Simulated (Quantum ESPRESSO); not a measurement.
Consider ZnSe (Stilleite), space group F-43m.

```xyz
2
Lattice="-2.7831 0.0000 2.7831 0.0000 2.7831 2.7831 -2.7831 2.7831 0.0000" Properties=species:S:1:pos:R:3 pbc="T T T"
Zn    0.0000    0.0000    0.0000
Se   -1.3915    1.3915    1.3915
```

Computed with Quantum ESPRESSO 7.5: DFT LDA, scalar-relativistic, plane waves, JTH PAW pseudopotentials. Settings: cutoff 50 Ry, 8×8×8 k-mesh, fixed occupations, acoustic sum rule “simple”.

Unit eigenvectors of the mass-weighted matrix after the sum rule; no LO-TO term.

**Question.** What does the calculation give for the vibrational modes at Γ?

2 atoms give 6 modes, of which three are translations at zero and 3 are optical. In the optical mode the centre of mass rests, so Zn takes the share M(Se)/(M(Zn) + M(Se)) = 55 % of the kinetic energy. The highest mode in this list at Γ, 219.2 cm⁻¹, has its largest share on Zn (55 % of the kinetic energy).

The modes at Γ (shares of kinetic energy by element, %):

```tsv
mode	frequency (cm⁻¹)	symmetry	Zn %	Se %
1	0.0	acoustic	45	55
2	0.0	acoustic	45	55
3	0.0	acoustic	45	55
4	219.2	T2	55	45
5	219.2	T2	55	45
6	219.2	T2	55	45
```

Displacements in mode 4 (219.2 cm⁻¹), the largest set to 1:
```
Zn1  0.00  0.00  1.00
Se2  0.00  0.00 -0.83
```

Wall times in the study that this comes from, which may hold more runs than are used here (LDA, ZnSe, 2 atoms, k-mesh 8×8×8, cutoff 50 Ry), on shared hosts:

| program | run | hardware | wall time |
| --- | --- | --- | --- |
| Quantum ESPRESSO's pw.x | SCF | 4 MPI ranks of Arm Neoverse V1 | 6.9 s |
| Quantum ESPRESSO's ph.x | phonons by linear response | 4 MPI ranks of Arm Neoverse V1 | 1.7 min |
| Quantum ESPRESSO's dynmat.x | zone-centre modes, IR and Raman | 1 thread of Arm Neoverse V1 | 0.45 s |

Each time is that of one step. Some steps read the files of earlier runs, which need not all be listed here.

[Host names and launcher messages were left out of these logs when they were recorded.]

[Logs are printed without paths, hosts, clocks, repeated set-up lines and the standing remarks that a program may print on its own settings, such as how far it seeks lower states.]

[Hosts, paths, dates, database ids (printed as entryN), source tags and the programs' standing remarks are cut or masked in the printed files.]
